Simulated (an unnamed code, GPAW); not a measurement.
All by GPAW, RPBE, RPA, without spin-orbit coupling, without spin polarisation; meshes and broadenings differ.

Problem. Order these by static polarisability along x, highest first.
A. WS2 sheet (P-6m2), 3.0 Å² an atom
B. WSeS sheet (P3m1), 3.1 Å² an atom
C. SnSeS sheet (P3m1), 4.2 Å² an atom
D. MoSeS sheet (P3m1), 3.1 Å² an atom

Solution. D (6.64 Å), B (6.09 Å), A (5.55 Å), C (3.79 Å).

For reference: WS2 sheet, static polarisability 5.55 Å, strongest peak along the first axis at 3.15 eV; WSeS sheet, static polarisability 6.09 Å, strongest peak along the first axis at 4.01 eV; MoSeS sheet, static polarisability 6.64 Å, strongest peak along the first axis at 2.90 eV; SnSeS sheet, static polarisability 3.79 Å, strongest peak along the first axis at 4.90 eV.

Cells made by substitution are models, which may or may not match a known phase.

Measured cost of this study's runs, whether or not they are used above (RPBE, 3 atoms), on shared hosts:

| program | run | formula | k-mesh | cutoff | hardware | runs | wall time |
| --- | --- | --- | --- | --- | --- | --- | --- |
| unnamed code | cell relaxation | WS2; WSeS; MoSeS | 8×8×1 | 420 eV | 1 thread of Arm Neoverse V2 | 3 | 19 to 30 s each |
| unnamed code | cell relaxation | SnSeS | 7×7×1 | 420 eV | 1 thread of Intel Xeon Platinum 8375C at 2.90GHz (Ice Lake) | 1 | 70 s |

Each time is that of one step. Some steps read the files of earlier runs, which need not all be listed here.
